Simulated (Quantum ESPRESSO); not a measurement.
# Monolayer T-TaS2, strain +2 %: surface electronic structure, part 3 of 4

How far below the vacuum do the levels of monolayer T-TaS2, strain +2 % lie, and where along the normal do they sit? The plain 1×1 cell leaves out the charge-density wave that the real sheet forms. Spin–orbit coupling is left out of the bands unless a step names it.

Quantum ESPRESSO 7.5; DFT, PBEsol, plane waves, ultrasoft GBRV pseudopotentials, scalar-relativistic.

So far, work function, upper face (eV): step 4 (planar potential and vacuum level) 5.07.

### 5. Bands by layer

The bands are solved at chosen points on the fixed potential, and their plane-wave coefficients give each state's share by layer.

bands.in

```
&control
  calculation = 'bands'
  prefix = 'pes'
  outdir = './tmp'
  pseudo_dir = './pp'
  verbosity = 'high'
/
&system
  ibrav = 0
  nat = 3
  ntyp = 2
  ecutwfc = 40.0
  ecutrho = 200.0
  occupations = 'smearing'
  nbnd = 21
  smearing = 'fd'
  degauss = 0.00147
  nspin = 2
  starting_magnetization(2) = -0.046
/
&electrons
  conv_thr = 1.8e-08
  mixing_beta = 0.3
  electron_maxstep = 120
  mixing_mode = 'local-TF'
  diago_full_acc = .true.
/
ATOMIC_SPECIES
S 32.0600 s_pbesol_v1.4.uspp.F.UPF
Ta 180.9479 ta_pbesol_v1.uspp.F.UPF
CELL_PARAMETERS angstrom
 3.416999890 0.000000000 0.000000000
 -1.708499950 2.959207330 0.000000000
 0.000000000 0.000000000 17.929999630
ATOMIC_POSITIONS crystal
S 0.333333330 0.666666670 0.582443940
Ta 0.000000000 0.000000000 0.500000000
S 0.666666670 0.333333330 0.417556060
K_POINTS crystal
48
 0.33333333 0.33333333 0.00000000 1
 0.31666667 0.31666667 0.00000000 1
 0.30000000 0.30000000 0.00000000 1
 0.28333333 0.28333333 0.00000000 1
 0.26666667 0.26666667 0.00000000 1
 0.25000000 0.25000000 0.00000000 1
 ! [... 40 more points ...]
 0.36666667 0.26666667 0.00000000 1
 0.35000000 0.30000000 0.00000000 1
```

On the command line:

```bash
> OMP_NUM_THREADS=1 mpirun -n 4 pw.x -nk 4 -in bands.in > bands.out
```

Log:

```text
[banner, memory and clock lines left out]
Program PWSCF v.7.5 starts

          URL

     Atomic positions and unit cell read from directory:
     ./tmp/pes.save/

     Message from routine setup:
     using ibrav=0 with symmetry is DISCOURAGED, use correct ibrav instead

     G-vector sticks info

     bravais-lattice index     =            0
     lattice parameter (alat)  =       6.4572  a.u.
     unit-cell volume          =    1223.4810 (a.u.)^3
     number of atoms/cell      =            3
     number of atomic types    =            2
     number of electrons       =        25.00
     number of Kohn-Sham states=           21
     kinetic-energy cutoff     =      40.0000  Ry
     charge density cutoff     =     200.0000  Ry
     Exchange-correlation= SLA  PW   PSX  PSC
                           (   1   4  10   8   0   0   0)

     celldm(1)=   6.457194  celldm(2)=   0.000000  celldm(3)=   0.000000
     celldm(4)=   0.000000  celldm(5)=   0.000000  celldm(6)=   0.000000

     crystal axes: (cart. coord. in units of alat)
               a(1) = (   1.000000   0.000000   0.000000 )
               a(2) = (  -0.500000   0.866025   0.000000 )
               a(3) = (   0.000000   0.000000   5.247293 )

     reciprocal axes: (cart. coord. in units 2 pi/alat)
               b(1) = (  1.000000  0.577351 -0.000000 )
               b(2) = (  0.000000  1.154701  0.000000 )
               b(3) = (  0.000000 -0.000000  0.190574 )

     PseudoPot. # 1 for S  read from file:
     ./pp/s_pbesol_v1.4.uspp.F.UPF
     Pseudo is Ultrasoft + core correction, Zval =  6.0
     Generated by new atomic code, or converted to UPF format
     Using radial grid of  907 points,  6 beta functions with:
                l(1) =   0
                l(2) =   0
                l(3) =   1
                l(4) =   1
                l(5) =   2
                l(6) =   2
     Q(r) pseudized with  8 coefficients,  rinner =    1.300   1.300   1.300
                                                       1.300   1.300

     PseudoPot. # 2 for Ta read from file:
     ./pp/ta_pbesol_v1.uspp.F.UPF
     Pseudo is Ultrasoft + core correction, Zval = 13.0
     Generated by new atomic code, or converted to UPF format
     Using radial grid of  921 points,  7 beta functions with:
                l(1) =   0
                l(2) =   0
                l(3) =   1
                l(4) =   1
                l(5) =   2
                l(6) =   2
                l(7) =   3
     Q(r) pseudized with  6 coefficients,  rinner =    1.300   1.300   1.300
                                                       1.300   1.300   1.300
                                                       1.300

     atomic species   valence    mass     pseudopotential
     S                 6.00    32.06000     S ( 1.00)
     Ta               13.00   180.94790     Ta( 1.00)

     Starting magnetic structure
     atomic species   magnetization
     S               0.000
     Ta             -0.046

     12 Sym. Ops., with inversion, found

                                    s                        frac. trans.

      isym =  1     identity

 cryst.   s( 1) = (     1          0          0      )
                  (     0          1          0      )
                  (     0          0          1      )

 cart.    s( 1) = (  1.0000000  0.0000000  0.0000000 )
                  (  0.0000000  1.0000000  0.0000000 )
                  (  0.0000000  0.0000000  1.0000000 )

      isym =  2     180 deg rotation - cart. axis [1,0,0]

 cryst.   s( 2) = (     1          0          0      )
                  (    -1         -1          0      )
                  (     0          0         -1      )

 cart.    s( 2) = (  1.0000000  0.0000000  0.0000000 )
                  (  0.0000000 -1.0000000  0.0000000 )
                  (  0.0000000  0.0000000 -1.0000000 )

      isym =  3     120 deg rotation - cryst. axis [0,0,1]

 cryst.   s( 3) = (     0          1          0      )
                  (    -1         -1          0      )
                  (     0          0          1      )

 cart.    s( 3) = ( -0.5000000 -0.8660258  0.0000000 )
                  (  0.8660250 -0.5000000  0.0000000 )
                  (  0.0000000  0.0000000  1.0000000 )

      isym =  4     120 deg rotation - cryst. axis [0,0,-1]

 cryst.   s( 4) = (    -1         -1          0      )
                  (     1          0          0      )
                  (     0          0          1      )

 cart.    s( 4) = ( -0.5000000  0.8660258  0.0000000 )
                  ( -0.8660250 -0.5000000  0.0000000 )
                  (  0.0000000  0.0000000  1.0000000 )

      isym =  5     180 deg rotation - cryst. axis [0,1,0]

 cryst.   s( 5) = (    -1         -1          0      )
[...]
cart.    s( 5) = ( -0.5000000 -0.8660258  0.0000000 )
[...]
isym =  6     180 deg rotation - cryst. axis [1,1,0]

 cryst.   s( 6) = (     0          1          0      )
[...]
cart.    s( 6) = ( -0.5000000  0.8660258  0.0000000 )
[...]
isym =  7     inversion

 cryst.   s( 7) = (    -1          0          0      )
[...]
cart.    s( 7) = ( -1.0000000 -0.0000000  0.0000000 )
[...]
isym =  8     inv. 180 deg rotation - cart. axis [1,0,0]

 cryst.   s( 8) = (    -1          0          0      )
[...]
cart.    s( 8) = ( -1.0000000 -0.0000000  0.0000000 )
[...]
isym =  9     inv. 120 deg rotation - cryst. axis [0,0,1]

 cryst.   s( 9) = (     0         -1          0      )
[...]
cart.    s( 9) = (  0.5000000  0.8660258  0.0000000 )
[...]
isym = 10     inv. 120 deg rotation - cryst. axis [0,0,-1]

 cryst.   s(10) = (     1          1          0      )
[...]
cart.    s(10) = (  0.5000000 -0.8660258  0.0000000 )
[...]
isym = 11     inv. 180 deg rotation - cryst. axis [0,1,0]

 cryst.   s(11) = (     1          1          0      )
                  (     0         -1          0      )
                  (     0          0          1      )

 cart.    s(11) = (  0.5000000  0.8660258  0.0000000 )
                  (  0.8660250 -0.5000000  0.0000000 )
                  (  0.0000000  0.0000000  1.0000000 )

      isym = 12     inv. 180 deg rotation - cryst. axis [1,1,0]

 cryst.   s(12) = (     0         -1          0      )
                  (    -1          0          0      )
                  (     0          0          1      )

 cart.    s(12) = (  0.5000000 -0.8660258  0.0000000 )
                  ( -0.8660250 -0.5000000  0.0000000 )
                  (  0.0000000  0.0000000  1.0000000 )

[...]
k(   44) = (   0.4166667   0.1666667   0.0000000), wk =   0.0208333
        k(   45) = (   0.4000000   0.2000000   0.0000000), wk =   0.0208333
        k(   46) = (   0.3833333   0.2333333   0.0000000), wk =   0.0208333
        k(   47) = (   0.3666667   0.2666667   0.0000000), wk =   0.0208333
        k(   48) = (   0.3500000   0.3000000   0.0000000), wk =   0.0208333

     Dense  grid:    58659 G-vectors     FFT dimensions: (  30,  30, 160)

     Smooth grid:    41723 G-vectors     FFT dimensions: (  25,  25, 144)

     Dynamical RAM for                 wfc:       1.67 MB

     Dynamical RAM for     wfc (w. buffer):       1.67 MB

     Dynamical RAM for           str. fact:       1.79 MB

     Dynamical RAM for           local pot:       0.00 MB

     Dynamical RAM for          nlocal pot:       4.87 MB

     Dynamical RAM for                qrad:       4.24 MB

     Dynamical RAM for          rho,v,vnew:      11.96 MB

     Dynamical RAM for           G-vectors:       3.67 MB

     Dynamical RAM for          h,s,v(r/c):       0.08 MB

     Dynamical RAM for          <psi|beta>:       0.02 MB

     Dynamical RAM for                 psi:       3.35 MB

     Dynamical RAM for                hpsi:       3.35 MB

     Dynamical RAM for                spsi:       3.35 MB

     Dynamical RAM for      wfcinit/wfcrot:       3.36 MB

     Dynamical RAM for           addusdens:      80.78 MB

     Generating pointlists ...
     new r_m :   0.2976 (alat units)  1.9216 (a.u.) for type    1
     new r_m :   0.2976 (alat units)  1.9216 (a.u.) for type    2

     The potential is recalculated from file :
     ./tmp/pes.save/charge-density

     negative rho (up, down):  4.760E-02 4.760E-02
     Starting wfcs are   21 randomized atomic wfcs

     Band Structure Calculation
     Davidson diagonalization with overlap

     Computing kpt #:     1  of    24 on this pool

     Computing kpt #:     2  of    24 on this pool

     Computing kpt #:     3  of    24 on this pool

     Computing kpt #:     4  of    24 on this pool

     Computing kpt #:     5  of    24 on this pool

     Computing kpt #:     6  of    24 on this pool

     Computing kpt #:     7  of    24 on this pool

     Computing kpt #:     8  of    24 on this pool

     Computing kpt #:     9  of    24 on this pool

     Computing kpt #:    10  of    24 on this pool

     Computing kpt #:    11  of    24 on this pool

     Computing kpt #:    12  of    24 on this pool

     Computing kpt #:    13  of    24 on this pool

     Computing kpt #:    14  of    24 on this pool

     Computing kpt #:    15  of    24 on this pool

     Computing kpt #:    16  of    24 on this pool

     Computing kpt #:    17  of    24 on this pool

     Computing kpt #:    18  of    24 on this pool

     Computing kpt #:    19  of    24 on this pool

     Computing kpt #:    20  of    24 on this pool

     Computing kpt #:    21  of    24 on this pool

     Computing kpt #:    22  of    24 on this pool

     Computing kpt #:    23  of    24 on this pool

     Computing kpt #:    24  of    24 on this pool

     ethr =  7.20E-11,  avg # of iterations = 57.1

     End of band structure calculation

 ------ SPIN UP ------------

          k = 0.3333 0.5774 0.0000 (  5214 PWs)   bands (ev):

   -69.0612 -35.6628 -35.6628 -35.4395 -12.9822 -12.9822  -5.6445  -5.4494
    -5.4494  -3.7176  -3.7176  -3.5433   0.8861   1.5233   1.5233   4.1338
     4.1338   6.3507   8.0551   8.0551   8.1097

          k = 0.3167 0.5485 0.0000 (  5198 PWs)   bands (ev):

   -69.0612 -35.6740 -35.6499 -35.4397 -13.0162 -12.9586  -5.7662  -5.4529
    -5.2910  -3.7944  -3.7075  -3.4792   0.8511   1.4160   1.6715   3.9009
     4.3819   6.3530   7.8005   7.8801   8.4641

          k = 0.3000 0.5196 0.0000 (  5194 PWs)   bands (ev):

   -69.0613 -35.6828 -35.6369 -35.4404 -13.0494 -12.9589  -5.8982  -5.4473
    -5.0663  -3.8932  -3.7306  -3.3622   0.7878   1.3092   1.8516   3.6891
     4.6396   6.3596   7.5223   7.6452   8.7383

          k = 0.2833 0.4907 0.0000 (  5202 PWs)   bands (ev):

   -69.0616 -35.6887 -35.6240 -35.4415 -13.0810 -12.9867  -5.9765  -5.4379
    -4.8403  -3.9700  -3.7902  -3.2265   0.7230   1.2053   2.0151   3.5197
     4.8793   6.3711   7.2681   7.4041   8.4129

          k = 0.2667 0.4619 0.0000 (  5194 PWs)   bands (ev):

   -69.0619 -35.6910 -35.6110 -35.4432 -13.1105 -13.0438  -5.9940  -5.4297
    -4.6251  -4.0103  -3.8834  -3.0782   0.6568   1.1055   2.1381   3.4026
     5.0619   6.3893   7.0620   7.1997   8.0109

          k = 0.2500 0.4330 0.0000 (  5192 PWs)   bands (ev):

   -69.0624 -35.6899 -35.5982 -35.4454 -13.1373 -13.1296  -5.9504  -5.4261
    -4.4362  -4.0065  -3.9970  -2.9202   0.5817   1.0104   2.2189   3.3256
     5.1371   6.4154   6.9318   7.0512   7.6566

          k = 0.2333 0.4041 0.0000 (  5201 PWs)   bands (ev):

   -69.0629 -35.6854 -35.5859 -35.4480 -13.2413 -13.1612  -5.8492  -5.4270
    -4.3336  -4.0699  -3.9557  -2.7560   0.4935   0.9210   2.2710   3.2608
     5.0721   6.4416   6.8718   6.9296   7.3999

          k = 0.2167 0.3753 0.0000 (  5203 PWs)   bands (ev):

   -69.0636 -35.6772 -35.5741 -35.4512 -13.3746 -13.1820  -5.6975  -5.4282
    -4.4193  -3.9960  -3.8600  -2.5902   0.3963   0.8388   2.3020   3.1924
     4.8860   6.4121   6.8037   6.8100   7.2709

          k = 0.2000 0.3464 0.0000 (  5207 PWs)   bands (ev):

[...]
4.6266   6.2335   6.6481   6.8062   7.1288

          k = 0.1833 0.3175 0.0000 (  5245 PWs)   bands (ev):

[...]
4.3345   5.9761   6.4159   6.8702   6.9346

          k = 0.1667 0.2887 0.0000 (  5239 PWs)   bands (ev):

[...]
4.0394   5.7111   6.1534   6.6550   7.0265

          k = 0.1500 0.2598 0.0000 (  5253 PWs)   bands (ev):

[...]
3.7648   5.4585   5.8902   6.4100   7.1482

          k = 0.1333 0.2309 0.0000 (  5257 PWs)   bands (ev):

[...]
3.5335   5.2243   5.6402   6.1714   7.2301

          k = 0.1167 0.2021 0.0000 (  5269 PWs)   bands (ev):

[...]
3.4768   5.0101   5.4097   5.9408   7.0695

          k = 0.1000 0.1732 0.0000 (  5265 PWs)   bands (ev):

[...]
3.5907   4.8158   5.2017   5.7175   6.6914

          k = 0.0833 0.1443 0.0000 (  5257 PWs)   bands (ev):

[...]
3.6955   4.6402   5.0176   5.5034   6.3190

[...]
------ SPIN DOWN ----------

[...]
k = 0.4667 0.3464 0.0000 (  5186 PWs)   bands (ev):

[...]
4.6669   5.0510   6.0475   7.2425   8.2363

          k = 0.4500 0.3753 0.0000 (  5190 PWs)   bands (ev):

[...]
4.7422   5.3161   6.1115   7.5400   8.1461

          k = 0.4333 0.4041 0.0000 (  5204 PWs)   bands (ev):

[...]
4.8099   5.6332   6.1949   7.8924   8.0047

          k = 0.4167 0.4330 0.0000 (  5212 PWs)   bands (ev):

[...]
4.8420   5.9924   6.2790   7.9135   8.2529

          k = 0.4000 0.4619 0.0000 (  5222 PWs)   bands (ev):

   -69.0601 -35.7048 -35.6023 -35.4395 -13.2114 -12.8559  -6.3751  -5.2920
    -4.4654  -3.9823  -3.8246  -3.1233   0.2176   1.8514   1.8803   3.6461
     4.8169   6.3377   6.3835   7.9088   8.5261

          k = 0.3833 0.4907 0.0000 (  5216 PWs)   bands (ev):

   -69.0599 -35.6951 -35.6174 -35.4386 -13.1449 -12.8843  -6.1943  -5.3534
    -4.7256  -3.9128  -3.8403  -3.2276   0.4522   1.7146   1.7975   3.6597
     4.7247   6.3601   6.7972   7.9840   8.6446

          k = 0.3667 0.5196 0.0000 (  5212 PWs)   bands (ev):

   -69.0598 -35.6845 -35.6326 -35.4379 -13.0810 -12.9153  -5.9965  -5.4006
    -5.0163  -3.8353  -3.8005  -3.3484   0.6668   1.5695   1.7224   3.7541
     4.5691   6.3599   7.2243   8.0822   8.5768

          k = 0.3500 0.5485 0.0000 (  5210 PWs)   bands (ev):

   -69.0597 -35.6730 -35.6473 -35.4375 -13.0248 -12.9482  -5.7901  -5.4320
    -5.2851  -3.7555  -3.7524  -3.4713   0.8307   1.4864   1.6294   3.9185
     4.3652   6.3545   7.6552   8.1245   8.3616

     XML data file, pseudopotentials, collected wavefunctions

                                        0.00s GPU  (    1378 calls)
```

Wall time 74 s (4 MPI ranks of Intel Xeon at 2.50GHz (Skylake/Cascade Lake), shared host).

A(k,E), total, spin up over k along the path and E. Zero: Fermi level.

Ten even steps from '0' (0.05 eV⁻¹) to '9' (3.48 eV⁻¹), each cell a mean:
```
520001311258985433353222232135
123221356543234433310000012221
001122211110001122100011100000
012333210000000000012344443100
442111231000000012455332335654
543211113310001255321000000135
334444333343334531000000000133
000123344566565310000000002200
000000011113542233210000121000
000000000013641001233333310000
000000001145244211001111000000
000002334661114665422222100000
001232124433333322355433421000
233211333100100121011232354332
875456432111111134222221225678
124763233346665334545666666421
133224422331112332443334432331
854456663100000124432211122358
344331112321112332232000000233
000000000012221000002311123210
000000000000000000000022210000
000000000000000000000000000000
```
Columns: k along the path (Å⁻¹) from 0 to 2.90; rows upwards: E (eV) from -7.7 to 4.35.

A(k,E), total, spin dn over k along the path and E. Zero: Fermi level.

Ten even steps from '_' (0.05 eV⁻¹) to '@' (3.48 eV⁻¹), each cell a mean:
```
++::______..--....::++%%@@%%++==------++--::::::::--::..--++
..::--::::..--++**++==--::--====------..__________..::::::..
____....::::::........______....::::..______......__________
__..::------::..______________________..::==========--..____
====::......::--..______________..::==++++----::----++**++==
++==--::........----..______..::++++--::..____________..--++
----========--------==------==++--..__________________..----
______..::----====++****++**++--..__________________::::____
______________........--++--::::----::..________..::..______
____________________..--**==..____..::------------..________
________________....==++::====::....____........____________
__________::----==****......==****++==::::::::::..__________
____..::--::..::====------------::::--++++==----==::..______
::----::....------..____..____..::..__....::--::--++==----::
%%##++==++**==--::..............--==::::::::::..::::++**##%%
..::==##**--::------==******++----==++==++************==::..
..----::::====::::----......::----::====------====--::----..
%%++====++******--..__________..::====--::::......::::--++%%
--====----......::--::......::----::::--::____________::----
____________________..::::::..__________::--......::--::..__
____________________________________________::::::..________
____________________________________________________________
```
Columns: k along the path (Å⁻¹) from 0 to 2.90; rows upwards: E (eV) from -7.7 to 4.35.

A(k,E), top over k along the path and E. Zero: Fermi level.

Values in eV⁻¹, 12 rows by 16 columns, each cell a mean:
```
0.41 0.28 0.20 0.48 0.69 1.00 1.37 1.20 0.70 0.63 0.62 0.29 0.26 0.39 0.37 0.41
0.07 0.17 0.34 0.37 0.31 0.23 0.14 0.18 0.36 0.28 0.12 0.13 0.09 0.09 0.09 0.07
0.39 0.18 0.13 0.24 0.30 0.12 0.08 0.09 0.21 0.46 0.41 0.18 0.06 0.10 0.24 0.41
0.23 0.45 0.54 0.48 0.53 0.61 0.46 0.55 0.59 0.24 0.08 0.04 0.03 0.04 0.16 0.22
0.04 0.06 0.13 0.25 0.31 0.44 0.59 0.50 0.36 0.30 0.17 0.10 0.08 0.26 0.19 0.04
0.04 0.05 0.07 0.14 0.21 0.57 1.19 0.94 0.34 0.25 0.32 0.38 0.36 0.16 0.05 0.04
0.09 0.19 0.54 0.64 0.96 1.13 0.55 0.81 1.11 1.03 1.02 0.78 0.69 0.38 0.14 0.09
1.12 0.82 0.62 0.87 0.68 0.21 0.22 0.19 0.45 0.35 0.34 0.56 0.54 0.84 0.94 1.12
0.59 1.13 1.12 0.69 0.54 0.60 0.63 0.63 0.54 0.84 0.90 0.94 0.96 0.95 1.04 0.60
1.09 0.72 0.87 0.92 0.66 0.25 0.13 0.16 0.46 0.76 0.74 0.57 0.49 0.51 0.58 1.06
0.30 0.42 0.23 0.11 0.18 0.36 0.39 0.38 0.28 0.14 0.32 0.42 0.24 0.32 0.44 0.32
0.04 0.04 0.04 0.03 0.03 0.04 0.04 0.04 0.03 0.03 0.04 0.11 0.25 0.18 0.07 0.04
```
Columns: k along the path (Å⁻¹) from 0 to 2.90; rows upwards: E (eV) from -7.7 to 4.35.

(Continued in part 4 of 4.)

[Logs are printed without paths, hosts, clocks, repeated set-up lines and the standing remarks that a program may print on its own settings, such as how far it seeks lower states.]

[Hosts, paths, dates, database ids (printed as entryN), source tags and the programs' standing remarks are cut or masked in the printed files.]

[Maps of the electrostatic potential energy from the unnamed code leave out the sawtooth potential of an applied field or a dipole correction, so their vacuum need not be flat; work functions include it.]
